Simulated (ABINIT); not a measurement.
## BaLiF3 (Pm-3m): G0W0 in ABINIT against the wavefunction cutoff in GW

Wanted: the cheapest wavefunction cutoff in GW that holds the gap of BaLiF3 (Pm-3m).

Calculated with ABINIT 10.8.3; LDA and many-body steps on it, plane waves.

## 1. The starting structure

It takes space group Pm-3m (No. 221, cubic). Conventional cell: a = 3.989 Å, b = 3.989 Å, c = 3.989 Å, α = 90.00°, β = 90.00°, γ = 90.00°. Ba has 12 F at 2.82 Å nearest. Nearest to Li lie 6 F at 1.99 Å. F has 2 Li at 1.99 Å and 4 Ba at 2.82 Å nearest. Farther neighbours and most contacts between anions are not listed.

The cell and positions are those that the Materials Project relaxed with its own functionals (PBE, PBE+U or r2SCAN), kept fixed. Spin-orbit coupling is left out unless a step names it.

## 2. Screening, 2×2×2 mesh, 43 bands, screening to 106.1 eV

This step: ABINIT 10.8.3; RPA screening on LDA, plane waves, norm-conserving pseudopotentials.

The RPA dielectric matrix is built and inverted for each q.

Contents of run.abi:

```
acell 3*1.0 Angstrom
rprim 
  3.988581640000 0.000000000000 0.000000000000
  0.000000000000 3.988581640000 0.000000000000
  0.000000000000 0.000000000000 3.988581640000
ntypat 3
znucl 56 3 9
natom 5
typat 1 2 3 3 3
xred 
  0.000000000000 0.000000000000 0.000000000000
  0.500000000000 0.500000000000 0.500000000000
  0.000000000000 0.500000000000 0.500000000000
  0.500000000000 0.500000000000 0.000000000000
  0.500000000000 0.000000000000 0.500000000000
pp_dirpath "pseudos"
pseudos "Ba.upf, Li.upf, F.upf"
ecut 36
ngkpt 2 2 2
nshiftk 1
shiftk 0 0 0
kptopt 1
chksymbreak 0
istwfk *1
occopt 1
irdwfk 1
optdriver 3
nband 43
ecuteps 3.9
inclvkb 2
awtr 1
symchi 1
ecutwfn 10.8
indata_prefix "in"
outdata_prefix "out"
tmpdata_prefix "tmp"
```

The run is started by

```bash
$ OMP_NUM_THREADS=1 mpirun -n 4 abinit run.abi > log
```

Output:

```text
.Version 10.8.3 of ABINIT. v10.8.2 released Aug 2026.

 Symmetries : space group Pm -3 m (#221); Bravais cP (primitive cubic)
[... echo of the input left out ...]
== DATASET  1 ==================================================================
-   mpi_nproc: 4, omp_nthreads: 1 (-1 if OMP is not activated)

--- !DatasetInfo
iteration_state: {dtset: 1, }
dimensions: {natom: 5, nkpt: 4, mband: 43, nsppol: 1, nspinor: 1, nspden: 1, mpw: 739, }
cutoff_energies: {ecut:  10.8, pawecutdg:  -1.0, }
electrons: {nelect:   3.40000000E+01, charge:   0.00000000E+00, occopt:   1.00000000E+00, tsmear:   1.00000000E-02, }

 SCREENING: Calculation of the susceptibility and dielectric matrices

 Based on a program developped by R.W. Godby, V. Olevano, G. Onida, and L. Reining.
 Incorporated in ABINIT by V. Olevano, G.-M. Rignanese, and M. Torrent.
.Using double precision arithmetic ; gwpc =  8

[... cell and pseudopotentials left out ...]
--------------------------------------------------------------------------------

 ==== K-mesh for the wavefunctions ====
 Number of points in the irreducible wedge :     4
[... list of points left out ...]
 Together with 48 symmetry operations and time-reversal symmetry
 yields     8 points in the full Brillouin Zone.

 ==== Q-mesh for the screening function ====
 Number of points in the irreducible wedge :     4
[... list of points left out ...]
 Together with 48 symmetry operations and time-reversal symmetry
 yields     8 points in the full Brillouin Zone.

 setmesh: FFT mesh size selected  =    18x   18x   18
          total number of points  =         5832

 vcoul_init : cutoff-mode = AUXILIARY_FUNCTION
 q-points for optical limit:   1
     1)      0.000010    0.000020    0.000030

- screening: taking advantage of time-reversal symmetry
- Maximum band index for partially occupied states nbvw = 17
- Remaining bands to be divided among processors   nbcw = 26
- Number of bands treated by each node ~6

 Number of electrons calculated from density =   33.5073; Expected =   34.0000
 average of density, n =  0.078250
 r_s =    1.4504
 omega_plasma =   26.9835 [eV]

 calculating chi0 at frequencies [eV] :
  1    0.000000E+00    0.000000E+00
  2    0.000000E+00    2.698355E+01

--------------------------------------------------------------------------------
  q-point number  1        q = ( 0.000000, 0.000000, 0.000000) [r.l.u.]
--------------------------------------------------------------------------------
[... chi0 elements left out ...]
 For q-point:  0.000010 0.000020 0.000030
  dielectric constant =   2.7648
  dielectric constant without local fields =   2.9667

  Average fulfillment of the sum rule on Im[epsilon] for q-point    1 :     27.77  [%]
[... wings left out ...]
  q-point number  2        q = ( 0.500000, 0.000000, 0.000000) [r.l.u.]
--------------------------------------------------------------------------------
[... chi0 elements left out ...]
  Average fulfillment of the sum rule on Im[epsilon] for q-point    2 :     38.78  [%]

 [... 2 further q-points ...]
```

Wall time 3.1 s (4 MPI ranks of Arm Neoverse V1, shared host); peak memory 0.28 GiB; 12 s of CPU time.

This step gave:

* ε∞ with local fields, on this mesh, along the program's q direction: 2.765
* the same without local fields: 2.967
* plasma frequency: 26.98 eV
* plane waves in the screening matrix: 171

Local fields lower ε∞ by 7 %. On a Γ-centred mesh this coarse the value itself is usually too large, while a short band sum pulls it down.

## 3. 10.8 Ha

This step: G0W0 on LDA, plane waves, norm-conserving pseudopotentials.

run.abi, as its differences from that of step 2:

```diff
@@ -26,8 +26,15 @@
 irdwfk 1
-optdriver 3
+optdriver 4
 nband 43
+gwcalctyp 0
+ecutsigx 10.8
+symsigma 1
+nkptgw 1
+kptgw 
+  0.0000000000 0.0000000000 0.0000000000
+bdgw 
+  15 19
 ecuteps 3.9
-inclvkb 2
-awtr 1
-symchi 1
+irdscr 1
+ppmodel 1
 ecutwfn 10.8
```

Output:

```text
.Version 10.8.3 of ABINIT. v10.8.2 released Aug 2026.

 Symmetries : space group Pm -3 m (#221); Bravais cP (primitive cubic)
[... echo of the input left out ...]
== DATASET  1 ==================================================================
-   mpi_nproc: 4, omp_nthreads: 1 (-1 if OMP is not activated)

--- !DatasetInfo
iteration_state: {dtset: 1, }
dimensions: {natom: 5, nkpt: 4, mband: 43, nsppol: 1, nspinor: 1, nspden: 1, mpw: 739, }
cutoff_energies: {ecut:  10.8, pawecutdg:  -1.0, }
electrons: {nelect:   3.40000000E+01, charge:   0.00000000E+00, occopt:   1.00000000E+00, tsmear:   1.00000000E-02, }

 SIGMA: Calculation of the GW corrections

 Based on a program developped by R.W. Godby, V. Olevano, G. Onida, and L. Reining.
 Incorporated in ABINIT by V. Olevano, G.-M. Rignanese, and M. Torrent.
.Using double precision arithmetic ; gwpc =  8

[... cell and pseudopotentials left out ...]
--------------------------------------------------------------------------------

 ==== K-mesh for the wavefunctions ====
 Number of points in the irreducible wedge :     4
[... list of points left out ...]
 Together with 48 symmetry operations and time-reversal symmetry
 yields     8 points in the full Brillouin Zone.

 ==== Q-mesh for screening function ====
 Number of points in the irreducible wedge :     4
[... list of points left out ...]
 Together with 48 symmetry operations and time-reversal symmetry
 yields     8 points in the full Brillouin Zone.

 vcoul_init : cutoff-mode = AUXILIARY_FUNCTION
 q-points for optical limit:   1
     1)      0.000010    0.000020    0.000030
 setmesh: FFT mesh size selected  =    24x   24x   24
          total number of points  =        13824

 Number of electrons calculated from density =   33.5073; Expected =   34.0000
 average of density, n =  0.078250
 r_s =    1.4504
 omega_plasma =   26.9835 [eV]

 === KS Band Gaps ===
  >>>> For spin  1
   Minimum direct gap =   6.5504 [eV], located at k-point      :   0.0000  0.0000  0.0000
   Fundamental gap    =   6.5504 [eV], Top of valence bands at :   0.0000  0.0000  0.0000
                                       Bottom of conduction at :   0.0000  0.0000  0.0000
 SIGMA fundamental parameters:
 PLASMON POLE MODEL  1
 number of plane-waves for SigmaX                  739
 number of plane-waves for SigmaC and W            171
 number of plane-waves for wavefunctions           739
 number of bands                                    43
 number of independent spin polarizations            1
 number of spinorial components                      1
 number of k-points in IBZ                           4
 number of q-points in IBZ                           4
 number of symmetry operations                      48
 number of k-points in BZ                            8
 number of q-points in BZ                            8
 number of frequencies for dSigma/dE                 9
 frequency step for dSigma/dE [eV]                0.25
 number of omega for Sigma on real axis              0
 max omega for Sigma on real axis  [eV]           0.00
 zcut for avoiding poles [eV]                     0.10

 EPSILON^-1 parameters (SCR file):
 dimension of the eps^-1 matrix on file            171
 dimension of the eps^-1 matrix used               171
 number of plane-waves for wavefunctions           739
 number of bands                                    43
 number of q-points in IBZ                           4
 number of frequencies                               2
 number of real frequencies                          1
 number of imag frequencies                          1

 matrix elements of self-energy operator (all in [eV])

 Perturbative Calculation

--- !SelfEnergy_ee
iteration_state: {dtset: 1, }
kpoint     : [   0.000,    0.000,    0.000, ]
spin       : 1
KS_gap     :    6.550
QP_gap     :    9.778
Delta_QP_KS:    3.228
data: !SigmaeeData |
     Band     E0 <VxcDFT>   SigX SigC(E0)      Z dSigC/dE  Sig(E)    E-E0       E
       15   1.789 -20.869 -26.985   4.864   0.817  -0.224 -21.892  -1.023   0.766
       16   1.789 -20.869 -26.985   4.864   0.817  -0.224 -21.892  -1.023   0.766
       17   1.789 -20.869 -26.985   4.864   0.817  -0.224 -21.892  -1.023   0.766
       18   8.340 -10.222  -4.922  -2.794   0.880  -0.137  -8.017   2.205  10.545
       19   8.340 -10.222  -4.922  -2.794   0.880  -0.137  -8.017   2.205  10.545

== END DATASET(S) ==============================================================
================================================================================

 -outvars: echo values of variables after computation  --------
           etotal      0.0000000000E+00
            nband          43
             nkpt           4
          spgroup         221
 [... the other variables as echoed above ...]

 Calculation completed.
```

Wall time 2.9 s (4 MPI ranks); peak memory 0.08 GiB.

This step gave:

- G0W0 gap on the points computed: 9.779 eV
- starting gap on the mesh: 6.550 eV
- k of the valence top: 0, 0, 0
- k of the conduction bottom: 0, 0, 0
- Z at the valence top: 0.817
- Z at the conduction bottom: 0.88
- least direct G0W0 gap on the computed points: 9.779 eV

## 4. Screening, 2×2×2 mesh, 43 bands, screening to 106.1 eV

This step: RPA screening on LDA, plane waves, norm-conserving pseudopotentials.

run.abi, as its differences from that of step 3:

```diff
@@ -26,16 +26,9 @@
 irdwfk 1
-optdriver 4
+optdriver 3
 nband 43
-gwcalctyp 0
-ecutsigx 10.8
-symsigma 1
-nkptgw 1
-kptgw 
-  0.0000000000 0.0000000000 0.0000000000
-bdgw 
-  15 19
 ecuteps 3.9
-irdscr 1
-ppmodel 1
-ecutwfn 10.8
+inclvkb 2
+awtr 1
+symchi 1
+ecutwfn 18
 indata_prefix "in"
```

Output:

```text
.Version 10.8.3 of ABINIT. v10.8.2 released Aug 2026.

 Symmetries : space group Pm -3 m (#221); Bravais cP (primitive cubic)
[... echo of the input left out ...]
== DATASET  1 ==================================================================
-   mpi_nproc: 4, omp_nthreads: 1 (-1 if OMP is not activated)

--- !DatasetInfo
iteration_state: {dtset: 1, }
dimensions: {natom: 5, nkpt: 4, mband: 43, nsppol: 1, nspinor: 1, nspden: 1, mpw: 1596, }
cutoff_energies: {ecut:  18.0, pawecutdg:  -1.0, }
electrons: {nelect:   3.40000000E+01, charge:   0.00000000E+00, occopt:   1.00000000E+00, tsmear:   1.00000000E-02, }

 SCREENING: Calculation of the susceptibility and dielectric matrices

 Based on a program developped by R.W. Godby, V. Olevano, G. Onida, and L. Reining.
 Incorporated in ABINIT by V. Olevano, G.-M. Rignanese, and M. Torrent.
.Using double precision arithmetic ; gwpc =  8

[... cell and pseudopotentials left out ...]
--------------------------------------------------------------------------------

 ==== K-mesh for the wavefunctions ====
 Number of points in the irreducible wedge :     4
[... list of points left out ...]
 Together with 48 symmetry operations and time-reversal symmetry
 yields     8 points in the full Brillouin Zone.

 ==== Q-mesh for the screening function ====
 Number of points in the irreducible wedge :     4
[... list of points left out ...]
 Together with 48 symmetry operations and time-reversal symmetry
 yields     8 points in the full Brillouin Zone.

 setmesh: FFT mesh size selected  =    24x   24x   24
          total number of points  =        13824

 vcoul_init : cutoff-mode = AUXILIARY_FUNCTION
 q-points for optical limit:   1
     1)      0.000010    0.000020    0.000030

- screening: taking advantage of time-reversal symmetry
- Maximum band index for partially occupied states nbvw = 17
- Remaining bands to be divided among processors   nbcw = 26
- Number of bands treated by each node ~6

 Number of electrons calculated from density =   33.9429; Expected =   34.0000
 average of density, n =  0.079268
 r_s =    1.4441
 omega_plasma =   27.1584 [eV]

 calculating chi0 at frequencies [eV] :
  1    0.000000E+00    0.000000E+00
  2    0.000000E+00    2.715838E+01

--------------------------------------------------------------------------------
  q-point number  1        q = ( 0.000000, 0.000000, 0.000000) [r.l.u.]
--------------------------------------------------------------------------------
[... chi0 elements left out ...]
 For q-point:  0.000010 0.000020 0.000030
  dielectric constant =   2.6672
  dielectric constant without local fields =   2.8676

  Average fulfillment of the sum rule on Im[epsilon] for q-point    1 :     27.95  [%]
[... wings left out ...]
  q-point number  2        q = ( 0.500000, 0.000000, 0.000000) [r.l.u.]
--------------------------------------------------------------------------------
[... chi0 elements left out ...]
  Average fulfillment of the sum rule on Im[epsilon] for q-point    2 :     38.89  [%]

 [... 2 further q-points ...]
```

Run time: 3.7 s. Hardware: 4 MPI ranks; peak memory 0.37 GiB; 15 s of CPU time.

This step gave:

```yaml
eps_infinity_with_local_fields_on_this_mesh_along_the_program_s_q_direction: 2.667
the_same_without_local_fields: 2.868
plasma_frequency: 27.16 eV
plane_waves_in_the_screening_matrix: 171
```

## 5. 18 Ha

The self-energy is evaluated for the states that the input lists, and the levels follow from it, in one-shot runs by the linearised quasiparticle equation.

This step: G0W0 on LDA, plane waves, norm-conserving pseudopotentials.

run.abi, as its differences from that of step 4:

```diff
@@ -26,8 +26,15 @@
 irdwfk 1
-optdriver 3
+optdriver 4
 nband 43
+gwcalctyp 0
+ecutsigx 18
+symsigma 1
+nkptgw 1
+kptgw 
+  0.0000000000 0.0000000000 0.0000000000
+bdgw 
+  15 19
 ecuteps 3.9
-inclvkb 2
-awtr 1
-symchi 1
+irdscr 1
+ppmodel 1
 ecutwfn 18
```

Output:

```text
.Version 10.8.3 of ABINIT. v10.8.2 released Aug 2026.

 Symmetries : space group Pm -3 m (#221); Bravais cP (primitive cubic)
[... echo of the input left out ...]
== DATASET  1 ==================================================================
-   mpi_nproc: 4, omp_nthreads: 1 (-1 if OMP is not activated)

--- !DatasetInfo
iteration_state: {dtset: 1, }
dimensions: {natom: 5, nkpt: 4, mband: 43, nsppol: 1, nspinor: 1, nspden: 1, mpw: 1596, }
cutoff_energies: {ecut:  18.0, pawecutdg:  -1.0, }
electrons: {nelect:   3.40000000E+01, charge:   0.00000000E+00, occopt:   1.00000000E+00, tsmear:   1.00000000E-02, }

 SIGMA: Calculation of the GW corrections

 Based on a program developped by R.W. Godby, V. Olevano, G. Onida, and L. Reining.
 Incorporated in ABINIT by V. Olevano, G.-M. Rignanese, and M. Torrent.
.Using double precision arithmetic ; gwpc =  8

[... cell and pseudopotentials left out ...]
--------------------------------------------------------------------------------

 ==== K-mesh for the wavefunctions ====
 Number of points in the irreducible wedge :     4
[... list of points left out ...]
 Together with 48 symmetry operations and time-reversal symmetry
 yields     8 points in the full Brillouin Zone.

 ==== Q-mesh for screening function ====
 Number of points in the irreducible wedge :     4
[... list of points left out ...]
 Together with 48 symmetry operations and time-reversal symmetry
 yields     8 points in the full Brillouin Zone.

 vcoul_init : cutoff-mode = AUXILIARY_FUNCTION
 q-points for optical limit:   1
     1)      0.000010    0.000020    0.000030
 setmesh: FFT mesh size selected  =    30x   30x   30
          total number of points  =        27000

 Number of electrons calculated from density =   33.9429; Expected =   34.0000
[...]
number of q-points in IBZ                           4
 number of symmetry operations                      48
 number of k-points in BZ                            8
 number of q-points in BZ                            8
 number of frequencies for dSigma/dE                 9
 frequency step for dSigma/dE [eV]                0.25
 number of omega for Sigma on real axis              0
 max omega for Sigma on real axis  [eV]           0.00
 zcut for avoiding poles [eV]                     0.10

 EPSILON^-1 parameters (SCR file):
 dimension of the eps^-1 matrix on file            171
 dimension of the eps^-1 matrix used               171
 number of plane-waves for wavefunctions          1551
 number of bands                                    43
 number of q-points in IBZ                           4
 number of frequencies                               2
 number of real frequencies                          1
 number of imag frequencies                          1

 matrix elements of self-energy operator (all in [eV])

 Perturbative Calculation

--- !SelfEnergy_ee
iteration_state: {dtset: 1, }
kpoint     : [   0.000,    0.000,    0.000, ]
spin       : 1
KS_gap     :    6.550
QP_gap     :   10.065
Delta_QP_KS:    3.515
data: !SigmaeeData |
     Band     E0 <VxcDFT>   SigX SigC(E0)      Z dSigC/dE  Sig(E)    E-E0       E
       15   1.789 -22.294 -29.342   5.409   0.803  -0.245 -23.609  -1.316   0.474
       16   1.789 -22.294 -29.342   5.409   0.803  -0.245 -23.609  -1.316   0.474
       17   1.789 -22.294 -29.342   5.409   0.803  -0.245 -23.609  -1.316   0.474
       18   8.340 -10.221  -4.959  -2.765   0.881  -0.135  -8.022   2.199  10.539
       19   8.340 -10.221  -4.959  -2.765   0.881  -0.135  -8.022   2.199  10.539

== END DATASET(S) ==============================================================
================================================================================

 -outvars: echo values of variables after computation  --------
           etotal      0.0000000000E+00
            nband          43
             nkpt           4
          spgroup         221
 [... the other variables as echoed above ...]

 Calculation completed.
```

Run time: 3 s. Hardware: 4 MPI ranks; peak memory 0.28 GiB.

This step gave:

* G0W0 gap on the points computed: 10.06 eV
* starting gap on the mesh: 6.550 eV
* k of the valence top: 0, 0, 0
* k of the conduction bottom: 0, 0, 0
* Z at the valence top: 0.803
* Z at the conduction bottom: 0.881
* least direct G0W0 gap on the computed points: 10.06 eV

The gap on the mesh goes from 6.55 eV to 10.06 eV, a correction of +3.51 eV.

## 6. Screening, 2×2×2 mesh, 43 bands, screening to 106.1 eV

This step: RPA screening on LDA, plane waves, norm-conserving pseudopotentials.

run.abi, as its differences from that of step 5:

```diff
@@ -26,16 +26,9 @@
 irdwfk 1
-optdriver 4
+optdriver 3
 nband 43
-gwcalctyp 0
-ecutsigx 18
-symsigma 1
-nkptgw 1
-kptgw 
-  0.0000000000 0.0000000000 0.0000000000
-bdgw 
-  15 19
 ecuteps 3.9
-irdscr 1
-ppmodel 1
-ecutwfn 18
+inclvkb 2
+awtr 1
+symchi 1
+ecutwfn 27
 indata_prefix "in"
```

Output:

```text
.Version 10.8.3 of ABINIT. v10.8.2 released Aug 2026.

 Symmetries : space group Pm -3 m (#221); Bravais cP (primitive cubic)
[... echo of the input left out ...]
== DATASET  1 ==================================================================
-   mpi_nproc: 4, omp_nthreads: 1 (-1 if OMP is not activated)

--- !DatasetInfo
iteration_state: {dtset: 1, }
dimensions: {natom: 5, nkpt: 4, mband: 43, nsppol: 1, nspinor: 1, nspden: 1, mpw: 2897, }
cutoff_energies: {ecut:  27.0, pawecutdg:  -1.0, }
[...]
--------------------------------------------------------------------------------
[... chi0 elements left out ...]
 For q-point:  0.000010 0.000020 0.000030
  dielectric constant =   2.6417
  dielectric constant without local fields =   2.8412

  Average fulfillment of the sum rule on Im[epsilon] for q-point    1 :     27.99  [%]
[... wings left out ...]
  q-point number  2        q = ( 0.500000, 0.000000, 0.000000) [r.l.u.]
--------------------------------------------------------------------------------
[... chi0 elements left out ...]
  Average fulfillment of the sum rule on Im[epsilon] for q-point    2 :     38.93  [%]

 [... 2 further q-points ...]
```

The job ended after 4 s (4 MPI ranks; peak memory 0.41 GiB; 16 s of CPU time).

This step gave:

```
ε∞ with local fields, on this mesh, along the program's q direction : 2.642
the same without local fields                                       : 2.841
plasma frequency                                                    : 27.18 eV
plane waves in the screening matrix                                 : 171
```

(Continued in part 2 of 2.)

[Paths, hosts, dates, memory and timing lines, banners, echoed tables and standing remarks are left out of the program output.]

[Logs are printed without paths, hosts, clocks, repeated set-up lines and the standing remarks that a program may print on its own settings, such as how far it seeks lower states.]

[Runs of the session that timed out or met a known fault of the program may be left out.]

[Hosts, paths, dates, database ids (printed as entryN), source tags and the programs' standing remarks are cut or masked in the printed files.]

[G0W0 gaps are taken among the corrected bands and points alone; a level outside them can change the order at an edge.]

[Where the unnamed code stands beside ABINIT at settings called matched, ABINIT's density can come from a denser mesh and the files from another edition; pairs whose starting gaps differed by over 0.03 eV were left out, so agreement reads better than it is.]
